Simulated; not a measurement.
## Cs2S (Pnma): the host for defect calculations

Aim: the runs on the perfect crystal Cs2S (Pnma) that a defect calculation needs first.

Method: plane-wave PAW DFT, LDA; single point of the host's primitive cell on a dense mesh, in the first sound run; inputs show where later runs differ.

### 1. The starting structure

Symmetry: Pnma, No. 62, orthorhombic system. Conventional cell: a = 8.243 Å, b = 5.186 Å, c = 10.108 Å, α = 90.00°, β = 90.00°, γ = 90.00°. Cs has 5 S at 3.39 to 3.86 Å and 2 Cs at 3.87 Å nearest. Nearest to Cs lie 4 S at 3.28 to 3.36 Å. S has 9 Cs at 3.28 to 3.86 Å nearest. Farther neighbours and most contacts between anions are not listed.

### 2. Primitive cell on a dense mesh

A dense mesh gives the host's converged energy, against which the supercell's sampling is tested.

dense/input.yaml reads:

```yaml
crystal:
  lattice:
    - [8.2428210144, 0.0, 0.0]
    - [0.0, 5.1862888707, 0.0]
    - [0.0, 0.0, 10.1080324961]
  atoms:
    - { symbol: Cs, position: [0.4705477449, 0.75, 0.3248253579] }
    - { symbol: Cs, position: [0.5294522551, 0.25, 0.6751746421] }
    - { symbol: Cs, position: [0.9705477449, 0.75, 0.1751746421] }
    - { symbol: Cs, position: [0.0294522551, 0.25, 0.8248253579] }
    - { symbol: Cs, position: [0.3536154441, 0.75, 0.9276789096] }
    - { symbol: Cs, position: [0.6463845559, 0.25, 0.0723210904] }
    - { symbol: Cs, position: [0.8536154441, 0.75, 0.5723210904] }
    - { symbol: Cs, position: [0.1463845559, 0.25, 0.4276789096] }
    - { symbol: S, position: [0.2578892914, 0.75, 0.6123920437] }
    - { symbol: S, position: [0.7421107086, 0.25, 0.3876079563] }
    - { symbol: S, position: [0.7578892914, 0.75, 0.8876079563] }
    - { symbol: S, position: [0.2421107086, 0.25, 0.1123920437] }
basis:
  ecutwfc: 340
  xc_grid: 2
hamiltonian:
  xc: lda
kpoints:
  mp_grid: { grid: [4, 6, 3] }
scf:
  occupations: { method: fermi_dirac, width: 0.01 }
  max_iter: 80
```

Started as:

```sh
$ dft run input.yaml --threads 4 --pin off --max-ram 7536MiB --backend cpu --events-out ev --progress --plain --runs-dir out
```

Numbers of over 12 decimals in the logs are rounded to 6 here.

Output:

```text
Warning: basis.ecutwfc = 340 eV is below the records' recommended 420 eV, and the density's cutoff is lower with it unless basis.ecutrho_ratio is high enough to keep the records' density cutoff: compare with a run at a higher cutoff
Engine: dft, x86_64-unknown-linux-gnu
Pseudopotentials: kind: paw
Pseudopotential: Cs, paw, valence charge 9, recommended cutoff 420 eV (normal), Cs.paw
Pseudopotential: S, paw, valence charge 6, recommended cutoff 420 eV (normal), S.paw
Functional definition: SPW92
  exchange = slater_x
  correlation = pw_c
Crystal: 12 atoms, lattice volume = 432.115 Å³
Basis set: ecut = 340 eV, 6117 PW (Γ), exchange–correlation on 100×64×128 points (8 copies of the dense FFT grid, shifted against one another)
Bands: 60, of which v1, the nominal top of the filled ones, is band 48 counted from 1 (47 counted from 0)
Symmetry: 8 space group operations
Space group: Pnma (ITA 62), of the structure as read, at distance tolerance 7.6e-5 Å
k-points: 24 of 72
Non-local potential: Cs, projectors of the file, l = 0: 3, l = 1: 2, l = 2: 2, l = 3: 2
Non-local potential: S, projectors of the file, l = 0: 2, l = 1: 2, l = 2: 2
PAW form: soft (Blöchl's): semilocal exchange-correlation on the pseudo side does not see the compensation charge
PAW frozen core: Cs, regenerated for the run's functional, and the local potential with it (the file was generated under x = pbe(κ = 0.804, μ = 0.219515), c = pbe(β = 0.066725))
PAW frozen core: S, regenerated for the run's functional, and the local potential with it (the file was generated under x = pbe(κ = 0.804, μ = 0.219515), c = pbe(β = 0.066725))
PAW one-centre angular grid: Cs, 194 points (default); XC on 64 Gauss nodes
PAW one-centre angular grid: S, 110 points (default); XC on 64 Gauss nodes
Initial density: superposition of atomic densities (neutral atoms: chi_scale 0, normalization atom), corrected by the library's trained network
Initial wavefunctions: pseudopotential atomic-orbital guess
Functional: x = slater, c = lda
SCF iter   1: F=—  HF=-47530.655446 eV  |F-HF|=—  |Δ(HF+E_count)|=         —  Δρ=4.66e-3  dr2=1.63e-1  ethr=1.77e-3  ⟨swp⟩=13.0  Hψ=8664  notcnv=0  defer=1
preconditioner: auto → Resta (q_TF=auto, 2.123 Å⁻¹)  ε∞=3.7  [insulator: Δε(μ)=2.165 eV  Ē_g=9.754 eV  σ=0.010 eV  W_gap=1.00  n_scr=72 (ndim 8)  ℏωp=16.0 eV  f_vac=0.000  D(μ)=0.00/eV (n_scr^D=0)  ε∞_Penn≈3.7]
SCF iter   2: F=—  HF=-47530.617137 eV  |F-HF|=—  |Δ(HF+E_count)|=   3.83e-2  Δρ=2.21e-3  dr2=1.90e-2  ethr=1.70e-4  ⟨swp⟩=2.4  Hψ=2600  notcnv=0  defer=111
SCF iter   3: F=—  HF=-47530.612764 eV  |F-HF|=—  |Δ(HF+E_count)|=   4.37e-3  Δρ=7.52e-4  dr2=2.89e-3  ethr=1.98e-5  ⟨swp⟩=2.0  Hψ=2605  notcnv=0  defer=61
automatic band count: iteration 3 solves 57 bands in place of 60: the levels show a gap, and the empty bands left out lie too high to hold charge; the band table lists the bands solved (type scf.n_extra_bands for more)
SCF iter   4: F=—  HF=-47530.612314 eV  |F-HF|=—  |Δ(HF+E_count)|=   4.50e-4  Δρ=9.97e-5  dr2=5.90e-5  ethr=3.01e-6  ⟨swp⟩=2.0  Hψ=1528  notcnv=0  defer=61
SCF iter   5: F=—  HF=-47530.612344 eV  |F-HF|=—  |Δ(HF+E_count)|=   3.02e-5  Δρ=2.78e-5  dr2=3.73e-6  ethr=6.15e-8  ⟨swp⟩=2.7  Hψ=2443  notcnv=0  defer=61
SCF iter   6: F=-47530.612346 eV  HF=-47530.612346 eV  |F-HF|=1.35e-8  |Δ(HF+E_count)|=   1.99e-6  Δρ=3.71e-6  dr2=9.64e-8  ethr=4.50e-10  ⟨swp⟩=3.0  Hψ=3369  notcnv=0
SCF 1 converged in 6 iterations: F = -47530.612346 eV  dr2 = 9.64e-8
  greatest PAW one-centre occupation: 0.930 electrons in one spin orbital (limit 2), on the Cs atom at site 7 (counted from 0), in its partial waves of l = 0
SCF converged after 6 iterations
Free energy (F): -47530.612346 eV
Harris-Foulkes:  -47530.612346 eV  (|F-HF|=1.35e-8)
Internal energy: -47530.612346 eV  (E = F + TS)
E sigma→0 (E₀):  -47530.612346 eV
Fermi energy:    6.880923 eV
--- Per-component energies (eV) ---
  E_band       = -271.247559
  E_kinetic    = 1580.773007
  E_local      = -1995.035013  (includes V_loc(G=0)·N_el)
  E_nonlocal   = 378.826268
  E_hartree    = 674.575753
  E_xc         = -1777.814618
  E_vxc        = -1377.506102  (∫ρ·V_xc dr)
  E_paw        = -41498.630856  (= ΣΔE_a)
  E_vpaw       = -207.460544  (= ΣTr[D̂ρ^β])
  E_aug_tail   = -0.000033  (compensation charges beyond the density's cutoff)
  E_ewald      = -4896.084094
  E_core_change = 2.777240  (= ΣΔE_core)
  E_smearing   = -0.000000  (= −TS)
  E_closure    = -0.000000  (closes the sum)
  Σ components = -47530.612346   (vs F -47530.612346, Δ=0.00e0)
```

Wall time 3.7 s (4 threads of Intel Xeon Platinum 8488C (Sapphire Rapids), shared host); peak memory 1 GiB.

### 3. Self-consistent run

This step: plane-wave PAW DFT, LDA; single point of the defect-free supercell, a test of its k-points.

System of this step: Cs2S (Pnma). The cell holds 48 atoms: 32 Cs and 16 S. Cell: a = 14.036 Å, b = 14.036 Å, c = 14.036 Å, α = 108.1°, β = 136.6°, γ = 87.9°.

pristine.sampling/input.yaml reads:

```yaml
crystal:
  lattice:
    - [-8.2428210144, 5.1862888707, 10.1080324961]
    - [8.2428210144, -5.1862888707, 10.1080324961]
    - [8.2428210144, 5.1862888707, -10.1080324961]
  atoms:
    - { symbol: Cs, position: [0.037412679, 0.3976865514, 0.1102738724] }
    - { symbol: Cs, position: [0.037412679, 0.8976865514, 0.6102738724] }
    - { symbol: Cs, position: [0.537412679, 0.3976865514, 0.6102738724] }
    - { symbol: Cs, position: [0.537412679, 0.8976865514, 0.1102738724] }
    - { symbol: Cs, position: [0.462587321, 0.1023134486, 0.8897261276] }
    - { symbol: Cs, position: [0.462587321, 0.6023134486, 0.3897261276] }
    - { symbol: Cs, position: [0.962587321, 0.1023134486, 0.3897261276] }
    - { symbol: Cs, position: [0.962587321, 0.6023134486, 0.8897261276] }
    - { symbol: Cs, position: [0.462587321, 0.0728611935, 0.3602738724] }
    - { symbol: Cs, position: [0.462587321, 0.5728611935, 0.8602738724] }
    - { symbol: Cs, position: [0.962587321, 0.0728611935, 0.8602738724] }
    - { symbol: Cs, position: [0.962587321, 0.5728611935, 0.3602738724] }
    - { symbol: Cs, position: [0.037412679, 0.4271388065, 0.6397261276] }
    - { symbol: Cs, position: [0.037412679, 0.9271388065, 0.1397261276] }
    - { symbol: Cs, position: [0.537412679, 0.4271388065, 0.1397261276] }
    - { symbol: Cs, position: [0.537412679, 0.9271388065, 0.6397261276] }
    - { symbol: Cs, position: [0.3388394548, 0.1406471768, 0.551807722] }
    - { symbol: Cs, position: [0.3388394548, 0.6406471768, 0.051807722] }
    - { symbol: Cs, position: [0.8388394548, 0.1406471768, 0.051807722] }
    - { symbol: Cs, position: [0.8388394548, 0.6406471768, 0.551807722] }
    - { symbol: Cs, position: [0.1611605452, 0.3593528232, 0.448192278] }
    - { symbol: Cs, position: [0.1611605452, 0.8593528232, 0.948192278] }
    - { symbol: Cs, position: [0.6611605452, 0.3593528232, 0.948192278] }
    - { symbol: Cs, position: [0.6611605452, 0.8593528232, 0.448192278] }
    - { symbol: Cs, position: [0.1611605452, 0.2129682672, 0.801807722] }
    - { symbol: Cs, position: [0.1611605452, 0.7129682672, 0.301807722] }
    - { symbol: Cs, position: [0.6611605452, 0.2129682672, 0.301807722] }
    - { symbol: Cs, position: [0.6611605452, 0.7129682672, 0.801807722] }
    - { symbol: Cs, position: [0.3388394548, 0.2870317328, 0.198192278] }
    - { symbol: Cs, position: [0.3388394548, 0.7870317328, 0.698192278] }
    - { symbol: Cs, position: [0.8388394548, 0.2870317328, 0.698192278] }
    - { symbol: Cs, position: [0.8388394548, 0.7870317328, 0.198192278] }
    - { symbol: S, position: [0.1811960219, 0.4351406676, 0.0039446457] }
    - { symbol: S, position: [0.1811960219, 0.9351406676, 0.5039446457] }
    - { symbol: S, position: [0.6811960219, 0.4351406676, 0.5039446457] }
    - { symbol: S, position: [0.6811960219, 0.9351406676, 0.0039446457] }
    - { symbol: S, position: [0.3188039781, 0.0648593324, 0.9960553543] }
    - { symbol: S, position: [0.3188039781, 0.5648593324, 0.4960553543] }
    - { symbol: S, position: [0.8188039781, 0.0648593324, 0.4960553543] }
    - { symbol: S, position: [0.8188039781, 0.5648593324, 0.9960553543] }
    - { symbol: S, position: [0.3188039781, 0.3227486238, 0.7539446457] }
    - { symbol: S, position: [0.3188039781, 0.8227486238, 0.2539446457] }
    - { symbol: S, position: [0.8188039781, 0.3227486238, 0.2539446457] }
    - { symbol: S, position: [0.8188039781, 0.8227486238, 0.7539446457] }
    - { symbol: S, position: [0.1811960219, 0.1772513762, 0.2460553543] }
    - { symbol: S, position: [0.1811960219, 0.6772513762, 0.7460553543] }
    - { symbol: S, position: [0.6811960219, 0.1772513762, 0.7460553543] }
    - { symbol: S, position: [0.6811960219, 0.6772513762, 0.2460553543] }
basis:
  ecutwfc: 340
  xc_grid: 2
hamiltonian:
  xc: lda
kpoints:
  mp_grid: { grid: [1, 1, 1] }
scf:
  occupations: { method: fermi_dirac, width: 0.01 }
  max_iter: 80
```

Output:

```text
[...]
Crystal: 48 atoms, lattice volume = 1728.459 Å³
Basis set: ecut = 340 eV, 24601 PW (Γ), exchange–correlation on 180×180×180 points (8 copies of the dense FFT grid, shifted against one another)
Bands: 240, of which v1, the nominal top of the filled ones, is band 192 counted from 1 (191 counted from 0)
Symmetry: 32 space group operations
[...]
k-points: 1
[...]
SCF iter   1: F=—  HF=-190122.440740 eV  |F-HF|=—  |Δ(HF+E_count)|=         —  Δρ=4.41e-3  dr2=5.39e-1  ethr=1.77e-3  ⟨swp⟩=9.0  Hψ=1154  notcnv=0  defer=29
[...]
SCF iter   6: F=-190122.292310 eV  HF=-190122.292310 eV  |F-HF|=8.61e-9  |Δ(HF+E_count)|=   4.49e-6  Δρ=2.67e-6  dr2=2.06e-7  ethr=2.60e-10  ⟨swp⟩=3.0  Hψ=570  notcnv=0
SCF 1 converged in 6 iterations: F = -190122.292310 eV  dr2 = 2.06e-7
[...]
SCF converged after 6 iterations
Free energy (F): -190122.292310 eV
[...]
Internal energy: -190122.292310 eV  (E = F + TS)
E sigma→0 (E₀):  -190122.292310 eV
Fermi energy:    6.855332 eV
[...]
```

Run time: 3.6 s. Hardware: 4 threads; peak memory 1.3 GiB; 13 s of CPU time.

Numbers from this step:

```yaml
energy_over_dense_mesh: 0.003272 eV/atom
```

### 4. Defect free supercell relaxed from its symmetric sites

This cell, the one that will hold the defects, is built from the relaxed host. Its coarser k-points can move the atoms a little, so it is relaxed from the symmetric sites, as the reference for the test of stability.

This step: plane-wave PAW DFT, LDA; relaxation of the defect-free supercell from its symmetric sites.

pristine.symmetric/input.yaml, as its differences from pristine.sampling/input.yaml of step 3:

```diff
@@ -64 +64,12 @@
   max_iter: 80
+output:
+  forces: true
+relax:
+  f_tol: 0.01
+  max_steps: 60
+  escape_saddle: false
+checkpoint:
+  write: "../pristine.symmetric.run"
+  compress: false
+  write_wavefunctions: false
+  write_every: 100000
```

Output:

```text
[... repeated set-up lines and file paths are left out, and long positions are rounded to six places ...]
[...]
Crystal: 48 atoms, lattice volume = 1728.459 Å³
Basis set: ecut = 340 eV, 24601 PW (Γ), exchange–correlation on 180×180×180 points (8 copies of the dense FFT grid, shifted against one another)
Bands: 240, of which v1, the nominal top of the filled ones, is band 192 counted from 1 (191 counted from 0)
Symmetry: 32 space group operations
[...]
k-points: 1
[...]
SCF iter   1: F=—  HF=-190122.440736 eV  |F-HF|=—  |Δ(HF+E_count)|=         —  Δρ=4.41e-3  dr2=5.39e-1  ethr=1.77e-3  ⟨swp⟩=9.0  Hψ=1154  notcnv=0  defer=29
[...]
SCF iter   6: F=-190122.292310 eV  HF=-190122.292310 eV  |F-HF|=1.28e-8  |Δ(HF+E_count)|=   4.50e-6  Δρ=2.58e-6  dr2=1.75e-7  ethr=6.51e-10  ⟨swp⟩=4.0  Hψ=637  notcnv=0
SCF 1 converged in 6 iterations: F = -190122.292310 eV  dr2 = 1.75e-7
[...]
relax step   1: F+E_penalty+E_count = -190122.29230999 eV  Δ(F+E_penalty+E_count) = +0.000e0 eV  max|allowed force component| = 2.941e-2 eV/Å  Δτ_max = 0.0000 Å  (6 SCF iters, dr2 threshold 2.50e-6 eV, accepted)
[... the SCF cycles and remarks between the steps are left out from here to the last step ...]
relax step   2: F+E_penalty+E_count = -190122.29923111 eV  Δ(F+E_penalty+E_count) = -6.921e-3 eV  max|allowed force component| = 1.204e-2 eV/Å  Δτ_max = 0.0099 Å  (6 SCF iters, accepted)
SCF iter   1: F=—  HF=-190122.300538 eV  |F-HF|=—  |Δ(HF+E_count)|=         —  Δρ=1.62e-4  dr2=5.33e-4  ethr=1.79e-6  ⟨swp⟩=6.0  Hψ=666  notcnv=0  defer=40
[...]
SCF iter   5: F=-190122.300760 eV  HF=-190122.300760 eV  |F-HF|=6.66e-9  |Δ(HF+E_count)|=   4.95e-8  Δρ=1.18e-6  dr2=4.07e-8  ethr=2.60e-11  ⟨swp⟩=4.0  Hψ=788  notcnv=0
SCF 3 converged in 5 iterations: F = -190122.300760 eV  dr2 = 4.07e-8
relax step   3: F+E_penalty+E_count = -190122.30075966 eV  Δ(F+E_penalty+E_count) = -1.529e-3 eV  max|allowed force component| = 3.530e-3 eV/Å  Δτ_max = 0.0084 Å  (5 SCF iters, accepted)
SCF converged after 5 iterations
Free energy (F): -190122.300760 eV
[...]
Internal energy: -190122.300760 eV  (E = F + TS)
E sigma→0 (E₀):  -190122.300760 eV
Fermi energy:    6.854563 eV
[...]
--- Forces (eV/Å), atoms counted from 1 ---
  atom   1  Cs     0.00252415    -0.00000000     0.00131057
  atom   2  Cs     0.00252415    -0.00000000     0.00131057
  atom   3  Cs     0.00252415    -0.00000000     0.00131057
  atom   4  Cs     0.00252415     0.00000000     0.00131057
  atom   5  Cs    -0.00252415    -0.00000000    -0.00131057
  atom   6  Cs    -0.00252415     0.00000000    -0.00131057
  atom   7  Cs    -0.00252415     0.00000000    -0.00131057
  atom   8  Cs    -0.00252415     0.00000000    -0.00131057
  atom   9  Cs     0.00252415    -0.00000000    -0.00131057
  atom  10  Cs     0.00252415    -0.00000000    -0.00131057
  atom  11  Cs     0.00252415    -0.00000000    -0.00131057
  atom  12  Cs     0.00252415    -0.00000000    -0.00131057
  atom  13  Cs    -0.00252415     0.00000000     0.00131057
  atom  14  Cs    -0.00252415    -0.00000000     0.00131057
  atom  15  Cs    -0.00252415     0.00000000     0.00131057
  atom  16  Cs    -0.00252415     0.00000000     0.00131057
  atom  17  Cs    -0.00029499     0.00000000    -0.00078881
  atom  18  Cs    -0.00029499    -0.00000000    -0.00078881
  atom  19  Cs    -0.00029499    -0.00000000    -0.00078881
  atom  20  Cs    -0.00029499     0.00000000    -0.00078881
  atom  21  Cs     0.00029499    -0.00000000     0.00078881
  atom  22  Cs     0.00029499    -0.00000000     0.00078881
  atom  23  Cs     0.00029499    -0.00000000     0.00078881
  atom  24  Cs     0.00029499    -0.00000000     0.00078881
  atom  25  Cs    -0.00029499     0.00000000     0.00078881
  atom  26  Cs    -0.00029499     0.00000000     0.00078881
  atom  27  Cs    -0.00029499    -0.00000000     0.00078881
  atom  28  Cs    -0.00029499     0.00000000     0.00078881
  atom  29  Cs     0.00029499    -0.00000000    -0.00078881
  atom  30  Cs     0.00029499    -0.00000000    -0.00078881
  atom  31  Cs     0.00029499    -0.00000000    -0.00078881
  atom  32  Cs     0.00029499     0.00000000    -0.00078881
  atom  33  S      0.00352990    -0.00000000    -0.00122832
  atom  34  S      0.00352990     0.00000000    -0.00122832
  atom  35  S      0.00352990    -0.00000000    -0.00122832
  atom  36  S      0.00352990     0.00000000    -0.00122832
  atom  37  S     -0.00352990    -0.00000000     0.00122832
  atom  38  S     -0.00352990    -0.00000000     0.00122832
  atom  39  S     -0.00352990     0.00000000     0.00122832
  atom  40  S     -0.00352990     0.00000000     0.00122832
  atom  41  S      0.00352990    -0.00000000     0.00122832
  atom  42  S      0.00352990     0.00000000     0.00122832
  atom  43  S      0.00352990    -0.00000000     0.00122832
  atom  44  S      0.00352990     0.00000000     0.00122832
  atom  45  S     -0.00352990    -0.00000000    -0.00122832
  atom  46  S     -0.00352990     0.00000000    -0.00122832
  atom  47  S     -0.00352990     0.00000000    -0.00122832
  atom  48  S     -0.00352990     0.00000000    -0.00122832
  max |Σ_I F_I| component: 2.39e-18 eV/Å
--- Relaxed structure (3 steps of the walk, 3 accepted, 0 SCFs on fresh bases) ---
  F+E_penalty+E_count = -190122.30075966 eV   max|allowed force component| = 3.530e-3 eV/Å
  atoms:
    - { symbol: Cs, position: [0.038211, 0.398996, 0.110785] }
    - { symbol: Cs, position: [0.038211, 0.898996, 0.610785] }
    - { symbol: Cs, position: [0.538211, 0.398996, 0.610785] }
    - { symbol: Cs, position: [0.538211, 0.898996, 0.110785] }
    - { symbol: Cs, position: [0.461789, 0.101004, 0.889215] }
    - { symbol: Cs, position: [0.461789, 0.601004, 0.389215] }
    - { symbol: Cs, position: [0.961789, 0.101004, 0.389215] }
    - { symbol: Cs, position: [0.961789, 0.601004, 0.889215] }
    - { symbol: Cs, position: [0.461789, 0.072574, 0.360785] }
    - { symbol: Cs, position: [0.461789, 0.572574, 0.860785] }
    - { symbol: Cs, position: [0.961789, 0.072574, 0.860785] }
    - { symbol: Cs, position: [0.961789, 0.572574, 0.360785] }
    - { symbol: Cs, position: [0.038211, 0.427426, 0.639215] }
    - { symbol: Cs, position: [0.038211, 0.927426, 0.139215] }
    - { symbol: Cs, position: [0.538211, 0.427426, 0.139215] }
    - { symbol: Cs, position: [0.538211, 0.927426, 0.639215] }
    - { symbol: Cs, position: [0.338422, 0.140979, 0.552557] }
    - { symbol: Cs, position: [0.338422, 0.640979, 0.052557] }
    - { symbol: Cs, position: [0.838422, 0.140979, 0.052557] }
    - { symbol: Cs, position: [0.838422, 0.640979, 0.552557] }
    - { symbol: Cs, position: [0.161578, 0.359021, 0.447443] }
    - { symbol: Cs, position: [0.161578, 0.859021, 0.947443] }
    - { symbol: Cs, position: [0.661578, 0.359021, 0.947443] }
    - { symbol: Cs, position: [0.661578, 0.859021, 0.447443] }
    - { symbol: Cs, position: [0.161578, 0.214135, 0.802557] }
    - { symbol: Cs, position: [0.161578, 0.714135, 0.302557] }
    - { symbol: Cs, position: [0.661578, 0.214135, 0.302557] }
    - { symbol: Cs, position: [0.661578, 0.714135, 0.802557] }
    - { symbol: Cs, position: [0.338422, 0.285865, 0.197443] }
    - { symbol: Cs, position: [0.338422, 0.785865, 0.697443] }
    - { symbol: Cs, position: [0.838422, 0.285865, 0.697443] }
    - { symbol: Cs, position: [0.838422, 0.785865, 0.197443] }
    - { symbol: S, position: [0.181674, 0.435154, 0.003480] }
    - { symbol: S, position: [0.181674, 0.935154, 0.503480] }
    - { symbol: S, position: [0.681674, 0.435154, 0.503480] }
    - { symbol: S, position: [0.681674, 0.935154, 0.003480] }
    - { symbol: S, position: [0.318326, 0.064846, 0.996520] }
    - { symbol: S, position: [0.318326, 0.564846, 0.496520] }
    - { symbol: S, position: [0.818326, 0.064846, 0.496520] }
    - { symbol: S, position: [0.818326, 0.564846, 0.996520] }
    - { symbol: S, position: [0.318326, 0.321806, 0.753480] }
    - { symbol: S, position: [0.318326, 0.821806, 0.253480] }
    - { symbol: S, position: [0.818326, 0.321806, 0.253480] }
    - { symbol: S, position: [0.818326, 0.821806, 0.753480] }
    - { symbol: S, position: [0.181674, 0.178194, 0.246520] }
    - { symbol: S, position: [0.181674, 0.678194, 0.746520] }
    - { symbol: S, position: [0.681674, 0.178194, 0.746520] }
    - { symbol: S, position: [0.681674, 0.678194, 0.246520] }
```

It took 10 s on 4 threads; peak memory 1.3 GiB; 36 s of CPU time.

Step by step:

| step | energy less that of the first step (eV) | largest force component (eV/Å) |
| --- | --- | --- |
| 1 | 0.0000 | 0.0294 |
| 2 | -0.0069 | 0.0120 |
| 3 | -0.0085 | 0.0035 |

The run keeps the 32 symmetry operations that it works with, so distortions that break them were not tested.

The atoms that moved most (Å):

```
atom      dx     dy      dz  length
Cs12   0.008  0.000  -0.016   0.018
Cs15  -0.008  0.000   0.016   0.018
 Cs9   0.008  0.000  -0.016   0.018
Cs14  -0.008  0.000   0.016   0.018
Cs13  -0.008  0.000   0.016   0.018
Cs10   0.008  0.000  -0.016   0.018
Cs11   0.008  0.000  -0.016   0.018
Cs16  -0.008  0.000   0.016   0.018
```

First to last step the energy falls by 0.008 eV; the largest move, 0.018 Å, is that of Cs12 and 15 other atoms alike.

[end of part 1 of 2]

[Logs are printed without paths, hosts, clocks, repeated set-up lines and the standing remarks that a program may print on its own settings, such as how far it seeks lower states.]

[Hosts, paths, dates, database ids (printed as entryN), source tags and the programs' standing remarks are cut or masked in the printed files.]

[Runs of the host that timed out are not shown.]

[For some hosts the program warned that the k-mesh of the response run may be too coarse for force constants and the static dielectric constant; such warnings are not always shown.]

[The program warned that the k-mesh of a response run behind this text may be too coarse: force constants, and the static dielectric constant and all else formed from them, are not shown converged.]
